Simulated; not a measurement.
# Charge state +1 of H_i (8-fold void) in Al2O3 (R-3c)

How does the lattice of Al2O3 (R-3c) respond to H_i (8-fold void) at charge +1, and which states lie at the filling edge? The model is a cell of 80 host atoms with 1 H put in.

Calculated with an electronic-structure code; plane-wave PAW DFT, PBEsol; relaxation and single points of a defect supercell at fixed charge in a uniform background.

This is a report of a sequence of runs, with most program output left out.

### Step 1. Set-up

The cell holds 81 atoms: 32 Al, 48 O and 1 H. Cell: a = 10.280 Å, b = 10.280 Å, c = 10.280 Å, α = 55.3°, β = 55.3°, γ = 55.3°. It derives from Al2O3 (space group R-3c). Nearest the centre at fractional (0.495, 0.496, 0.009): H81 at 0.00 Å, Al63 at 1.93 Å, Al12 at 1.93 Å, O47 at 1.93 Å, O10 at 1.93 Å, O59 at 1.98 Å, O28 at 1.99 Å, O75 at 2.04 Å. The cell carries charge +1.

Known beforehand: the electronic dielectric constant, (3.30, 3.30, 3.26), and the static one, (9.72, 9.72, 11.81), computed on the host (DFPT, PBEsol).

The cell's shortest repeat is 9.5 Å.

### Step 2. Relaxing the atoms, PBEsol

Each atom starts 0.08 Å or so off its site in a random direction. Forces are taken at one point at (¼, ¼, ¼). The cell holds 1 electron fewer than the neutral one, with a uniform background that keeps it neutral on the whole.

Contents of qp1.relax/input.yaml:

```yaml
crystal:
  lattice:
    - [4.77386743, 2.75619364, 8.67653806]
    - [-4.77386743, 2.75619364, 8.67653806]
    - [0.0, -5.51238729, 8.67653806]
  atoms:
    - { symbol: Al, position: [0.32396044, 0.32396044, 0.32396044] }
    - { symbol: Al, position: [0.42603956, 0.42603956, 0.42603956] }
    - { symbol: Al, position: [0.07396044, 0.07396044, 0.07396044] }
    - { symbol: Al, position: [0.17603956, 0.17603956, 0.17603956] }
    - { symbol: O, position: [0.22207012, 0.02792988, 0.375] }
    - { symbol: O, position: [0.47207012, 0.125, 0.27792988] }
    - { symbol: O, position: [0.02792988, 0.375, 0.22207012] }
    - { symbol: O, position: [0.375, 0.22207012, 0.02792988] }
    - { symbol: O, position: [0.125, 0.27792988, 0.47207012] }
    - { symbol: O, position: [0.27792988, 0.47207012, 0.125] }
    - { symbol: Al, position: [0.32396044, 0.32396044, 0.82396044] }
    - { symbol: Al, position: [0.42603956, 0.42603956, 0.92603956] }
    - { symbol: Al, position: [0.07396044, 0.07396044, 0.57396044] }
    - { symbol: Al, position: [0.17603956, 0.17603956, 0.67603956] }
    - { symbol: O, position: [0.22207012, 0.02792988, 0.875] }
    - { symbol: O, position: [0.47207012, 0.125, 0.77792988] }
    - { symbol: O, position: [0.02792988, 0.375, 0.72207012] }
    - { symbol: O, position: [0.375, 0.22207012, 0.52792988] }
    - { symbol: O, position: [0.125, 0.27792988, 0.97207012] }
    - { symbol: O, position: [0.27792988, 0.47207012, 0.625] }
    - { symbol: Al, position: [0.32396044, 0.82396044, 0.32396044] }
    - { symbol: Al, position: [0.42603956, 0.92603956, 0.42603956] }
    - { symbol: Al, position: [0.07396044, 0.57396044, 0.07396044] }
    - { symbol: Al, position: [0.17603956, 0.67603956, 0.17603956] }
    - { symbol: O, position: [0.22207012, 0.52792988, 0.375] }
    - { symbol: O, position: [0.47207012, 0.625, 0.27792988] }
    - { symbol: O, position: [0.02792988, 0.875, 0.22207012] }
    - { symbol: O, position: [0.375, 0.72207012, 0.02792988] }
    - { symbol: O, position: [0.125, 0.77792988, 0.47207012] }
    - { symbol: O, position: [0.27792988, 0.97207012, 0.125] }
    - { symbol: Al, position: [0.32396044, 0.82396044, 0.82396044] }
    - { symbol: Al, position: [0.42603956, 0.92603956, 0.92603956] }
    - { symbol: Al, position: [0.07396044, 0.57396044, 0.57396044] }
    - { symbol: Al, position: [0.17603956, 0.67603956, 0.67603956] }
    - { symbol: O, position: [0.22207012, 0.52792988, 0.875] }
    - { symbol: O, position: [0.47207012, 0.625, 0.77792988] }
    - { symbol: O, position: [0.02792988, 0.875, 0.72207012] }
    - { symbol: O, position: [0.375, 0.72207012, 0.52792988] }
    - { symbol: O, position: [0.125, 0.77792988, 0.97207012] }
    - { symbol: O, position: [0.27792988, 0.97207012, 0.625] }
    - { symbol: Al, position: [0.82396044, 0.32396044, 0.32396044] }
    - { symbol: Al, position: [0.92603956, 0.42603956, 0.42603956] }
    - { symbol: Al, position: [0.57396044, 0.07396044, 0.07396044] }
    - { symbol: Al, position: [0.67603956, 0.17603956, 0.17603956] }
    - { symbol: O, position: [0.72207012, 0.02792988, 0.375] }
    - { symbol: O, position: [0.97207012, 0.125, 0.27792988] }
    - { symbol: O, position: [0.52792988, 0.375, 0.22207012] }
    - { symbol: O, position: [0.875, 0.22207012, 0.02792988] }
    - { symbol: O, position: [0.625, 0.27792988, 0.47207012] }
    - { symbol: O, position: [0.77792988, 0.47207012, 0.125] }
    - { symbol: Al, position: [0.82396044, 0.32396044, 0.82396044] }
    - { symbol: Al, position: [0.92603956, 0.42603956, 0.92603956] }
    - { symbol: Al, position: [0.57396044, 0.07396044, 0.57396044] }
    - { symbol: Al, position: [0.67603956, 0.17603956, 0.67603956] }
    - { symbol: O, position: [0.72207012, 0.02792988, 0.875] }
    - { symbol: O, position: [0.97207012, 0.125, 0.77792988] }
    - { symbol: O, position: [0.52792988, 0.375, 0.72207012] }
    - { symbol: O, position: [0.875, 0.22207012, 0.52792988] }
    - { symbol: O, position: [0.625, 0.27792988, 0.97207012] }
    - { symbol: O, position: [0.77792988, 0.47207012, 0.625] }
    - { symbol: Al, position: [0.82396044, 0.82396044, 0.32396044] }
    - { symbol: Al, position: [0.92603956, 0.92603956, 0.42603956] }
    - { symbol: Al, position: [0.57396044, 0.57396044, 0.07396044] }
    - { symbol: Al, position: [0.67603956, 0.67603956, 0.17603956] }
    - { symbol: O, position: [0.72207012, 0.52792988, 0.375] }
    - { symbol: O, position: [0.97207012, 0.625, 0.27792988] }
    - { symbol: O, position: [0.52792988, 0.875, 0.22207012] }
    - { symbol: O, position: [0.875, 0.72207012, 0.02792988] }
    - { symbol: O, position: [0.625, 0.77792988, 0.47207012] }
    - { symbol: O, position: [0.77792988, 0.97207012, 0.125] }
    - { symbol: Al, position: [0.82396044, 0.82396044, 0.82396044] }
    - { symbol: Al, position: [0.92603956, 0.92603956, 0.92603956] }
    - { symbol: Al, position: [0.57396044, 0.57396044, 0.57396044] }
    - { symbol: Al, position: [0.67603956, 0.67603956, 0.67603956] }
    - { symbol: O, position: [0.72207012, 0.52792988, 0.875] }
    - { symbol: O, position: [0.97207012, 0.625, 0.77792988] }
    - { symbol: O, position: [0.52792988, 0.875, 0.72207012] }
    - { symbol: O, position: [0.875, 0.72207012, 0.52792988] }
    - { symbol: O, position: [0.625, 0.77792988, 0.97207012] }
    - { symbol: O, position: [0.77792988, 0.97207012, 0.625] }
    - { symbol: H, position: [0.494839, 0.495925, 0.009237] }
  host:
    repeats: [2, 2, 2]
    atoms:
      - { symbol: Al, position: [0.64792089, 0.64792089, 0.64792089] }
      - { symbol: Al, position: [0.85207911, 0.85207911, 0.85207911] }
      # ... 8 more atoms of the perfect host
total_charge: 1
basis:
  ecutwfc: 420
  xc_grid: 2
hamiltonian:
  xc: pbesol
kpoints:
  mp_grid: { grid: [1, 1, 1], shift: [0.25, 0.25, 0.25] }
scf:
  occupations: { method: fixed }
  max_iter: 60
output:
  forces: true
  charged_corrections:
    epsilon: [3.3, 3.3, 3.26]
    static_epsilon: [9.72, 9.72, 11.81]
    defect_position: [0.494839, 0.495925, 0.009237]
relax:
  f_tol: 0.01
  max_steps: 80
  random_displacement: { amplitude: 0.08, seed: 4059 }
checkpoint:
  write: "../qp1.relax.run"
  compress: false
  write_wavefunctions: true
  write_every: 100000
```

The run is started by

```console
dft run input.yaml --threads 2 --pin off --max-ram 3768MiB --backend cpu --events-out ev --progress --plain --runs-dir out
```

It took 2.4 min on 2 threads of Arm Neoverse V2, shared host; peak memory 1.4 GiB.

The steps of the relaxation:

```
step  energy less that of the first step (eV)  largest force component (eV/Å)
   1                                   0.0000                          3.8276
   2                                  -3.3189                          2.1631
   3                                  -5.1810                          1.7229
   4                                  -5.9992                          1.7175
   5                                  -6.3261                          1.8591
   6                                  -6.8474                          0.7465
   7                                  -6.8219                          3.8181
   8                                  -7.0273                          0.8491
   9                                  -7.0789                          0.1531
  10                                  -7.0800                          0.0573
  11                                  -7.0809                          0.0099
  12                                  -7.0809                          0.0099
```

Relaxation step 7 was tried and not accepted.

The atoms that moved most (Å, from the sites as typed, ahead of the random displacement, the mean shift of all atoms taken out):

```
atom      dx      dy      dz  length
 H81   0.182  -0.882   0.231   0.930
 O47  -0.006   0.163  -0.076   0.180
Al63  -0.028   0.117   0.120   0.170
 Al1  -0.015  -0.134  -0.069   0.152
Al44   0.086   0.021  -0.054   0.104
 O10   0.080   0.015   0.064   0.104
 O49  -0.030   0.048  -0.054   0.078
 Al2  -0.056  -0.021   0.031   0.068
```

The largest force component ends at 0.0099 eV/Å, within the tolerance of 0.01 eV/Å. The energy fell by 7.08 eV, counted from the randomly displaced start.

Neighbours of H81 at the end:

```
atom  distance (Å)
 O47         1.021
 O10         1.667
 Al1         2.017
Al63         2.119
 O59         2.168
 O28         2.284
Al44         2.330
Al12         2.419
```

Among the atoms that came to bonding distance: O47–H81 1.02 Å (from 1.93).

### Step 3. Single point

This run also reports how far each state near the gap is spread.

Contents of qp1.point/input.yaml:

```yaml
crystal:
  checkpoint: "../qp1.relax.run"
  host: checkpoint
total_charge: 1
basis:
  ecutwfc: 420
  xc_grid: 2
hamiltonian:
  xc: pbesol
kpoints:
  mp_grid: { grid: [1, 1, 1], shift: [0.25, 0.25, 0.25] }
scf:
  occupations: { method: fixed }
  max_iter: 60
output:
  forces: true
  eigenvalues: true
  charged_corrections:
    epsilon: [3.3, 3.3, 3.26]
    static_epsilon: [9.72, 9.72, 11.81]
    defect_position: [0.494839, 0.495925, 0.009237]
  eigenstates: { localisation: true }
  populations: true
  band_densities: [{ bands: [v1, v1] }, { bands: [c1, c1] }]
  write_density: true
  write_potential: true
  volumetric_format: npy
checkpoint:
  read: "../qp1.relax.run"
  write: "../qp1.point.run"
  compress: false
  write_wavefunctions: false
  write_every: 100000
```

Wall time 16 s (2 threads); peak memory 1.2 GiB; 32 s of CPU time.

States next to the filling edge at the first k-point, on the run's own zero (eigenstates.tsv). The participation number counts the atoms that a state is spread over, of 81; bands count from 0.

```
spin  band  energy (eV)  occupation  participation  largest share on  share
both   186        7.313        2.00           39.2                O5   0.06
both   187        7.327        2.00           33.4               O38   0.07
both   188        7.344        2.00           42.4               O19   0.05
both   189        7.363        2.00           37.3               O60   0.06
both   190        7.516        2.00           48.9               O58   0.03
both   191        7.528        2.00           49.2               O56   0.03
both   192       13.826        0.00           78.7               H81   0.02
both   193       15.294        0.00           72.2               H81   0.04
both   194       16.044        0.00           18.0               H81   0.19
both   195       16.390        0.00           67.9               Al1   0.03
both   196       16.500        0.00           69.3               Al1   0.03
```

Under PBEsol at one point at (¼, ¼, ¼), the highest filled state is spread over 49 of 81 atoms, and the lowest empty one, 6.30 eV above it, is spread over 79 of 81 atoms.

Valence electrons by atom (Löwdin), nearest atoms first, with the excess over far atoms of the same element, which can also hold differences between inequivalent host sites (the log counts sites from 0):

```
atom  distance from the centre (Å)  electrons  excess
 H81                          0.93      0.625       -
 O47                          1.76      6.640  -0.136
 O10                          1.85      6.762  -0.013
Al12                          1.97      1.746   0.021
 O28                          1.98      6.776   0.000
 O59                          1.99      6.780   0.004
 O36                          2.05      6.775  -0.001
Al63                          2.06      1.737   0.012
```

Smooth density of the highest filled band in the bc plane at fractional x = 0.495, through the centre, with atoms of O and H within 0.45 Å of it.

Ten steps, logarithmic in the rise over the least value, from '0' (0.00 × 1e-2 Å⁻³) to '9' (8.88 × 1e-2 Å⁻³), each cell a mean:
```
00002210000000000013210000000
00001221000000000001210000000
00000000000000011000000000000
02320000122100013320000222000
02564100256520004662001366310
01699510259961004897201379830
00378630027973002587410159951
00124420001331000234310013531
00001100000000000001100000010
00000000110000000000000000000
00000000121000000000000110000
00001000022100000011000111000
00001110001100000012210000000
00000110000000000001210000000
11100000000000011100000000000
12331000000000013320000232100
01564100023210003652001366410
01588410036641003796100379840
00368620015873002587410048851
00124420001342000234310001220
00001100000000000011100000000
00000000000000000000000000000
00000000111000000000000110000
00011100011000000122000110000
```
Columns run along b (10.3 Å), rows up along c (10.3 Å). Atoms in or near the plane, at fractional coordinates: O at (0.13, 0.28), O at (0.13, 0.77), O at (0.63, 0.28), O at (0.63, 0.78), O at (0.38, 0.20), O at (0.38, 0.72), O at (0.88, 0.22), O at (0.88, 0.72), H at (0.43, 0.12).

Smooth density of the lowest empty band in the bc plane at fractional x = 0.495, through the centre, with atoms of O and H within 0.45 Å of it.

Values in units of 1e-2 Å⁻³, 13 rows by 16 columns, each cell a mean:
```
0.4 0.3 0.2 0.1 0.2 0.2 0.4 1.0 0.8 0.5 0.2 0.1 0.2 0.3 0.3 0.5
0.2 0.1 0.2 0.2 0.2 0.2 0.3 0.4 0.2 0.1 0.2 0.2 0.2 0.3 0.3 0.4
0.1 1.1 0.9 0.1 0.1 0.2 0.2 0.2 0.1 1.5 1.1 0.1 0.1 0.2 0.3 0.2
0.2 0.4 1.0 0.1 0.1 0.5 1.4 0.2 0.2 0.3 0.7 0.1 0.2 0.5 1.6 0.3
0.3 0.3 0.2 0.1 0.2 0.2 0.2 0.1 0.2 0.3 0.2 0.2 0.2 0.2 0.2 0.1
0.5 0.4 0.2 0.2 0.2 0.2 0.3 0.3 0.4 0.3 0.2 0.3 0.2 0.2 0.3 0.3
0.5 0.4 0.2 0.1 0.2 0.2 0.3 0.5 0.4 0.3 0.1 0.1 0.2 0.2 0.4 0.5
0.3 0.2 0.2 0.2 0.5 0.7 0.5 0.5 0.3 0.2 0.2 0.1 0.2 0.3 0.3 0.5
0.1 0.5 0.3 0.4 0.4 0.5 0.9 0.7 0.1 0.6 0.2 0.2 0.1 0.1 0.2 0.3
0.2 1.0 1.9 0.2 0.2 0.7 1.5 0.4 0.2 1.5 1.5 0.1 0.2 0.6 1.1 0.2
0.3 0.2 0.2 0.1 0.3 0.6 4.0 1.1 0.3 0.2 0.2 0.1 0.2 0.2 0.8 0.2
0.4 0.3 0.3 0.2 0.2 0.5 1.0 1.0 0.7 0.5 0.2 0.2 0.2 0.2 0.1 0.1
0.4 0.4 0.2 0.2 0.1 0.2 0.8 1.6 1.3 0.7 0.2 0.1 0.2 0.2 0.3 0.4
```
Columns run along b (10.3 Å), rows up along c (10.3 Å). Atoms in or near the plane, at fractional coordinates: O at (0.13, 0.28), O at (0.13, 0.77), O at (0.63, 0.28), O at (0.63, 0.78), O at (0.38, 0.20), O at (0.38, 0.72), O at (0.88, 0.22), O at (0.88, 0.72), H at (0.43, 0.12).

(Continued in part 2 of 2.)

[Logs are printed without paths, hosts, clocks, repeated set-up lines and the standing remarks that a program may print on its own settings, such as how far it seeks lower states.]

[Hosts, paths, dates, database ids (printed as entryN), source tags and the programs' standing remarks are cut or masked in the printed files.]

[A defect's name tells the site on which it was built; relaxed atoms can leave that site.]

[For some hosts the program warned that the k-mesh of the response run may be too coarse for force constants and the static dielectric constant; such warnings are not shown here.]
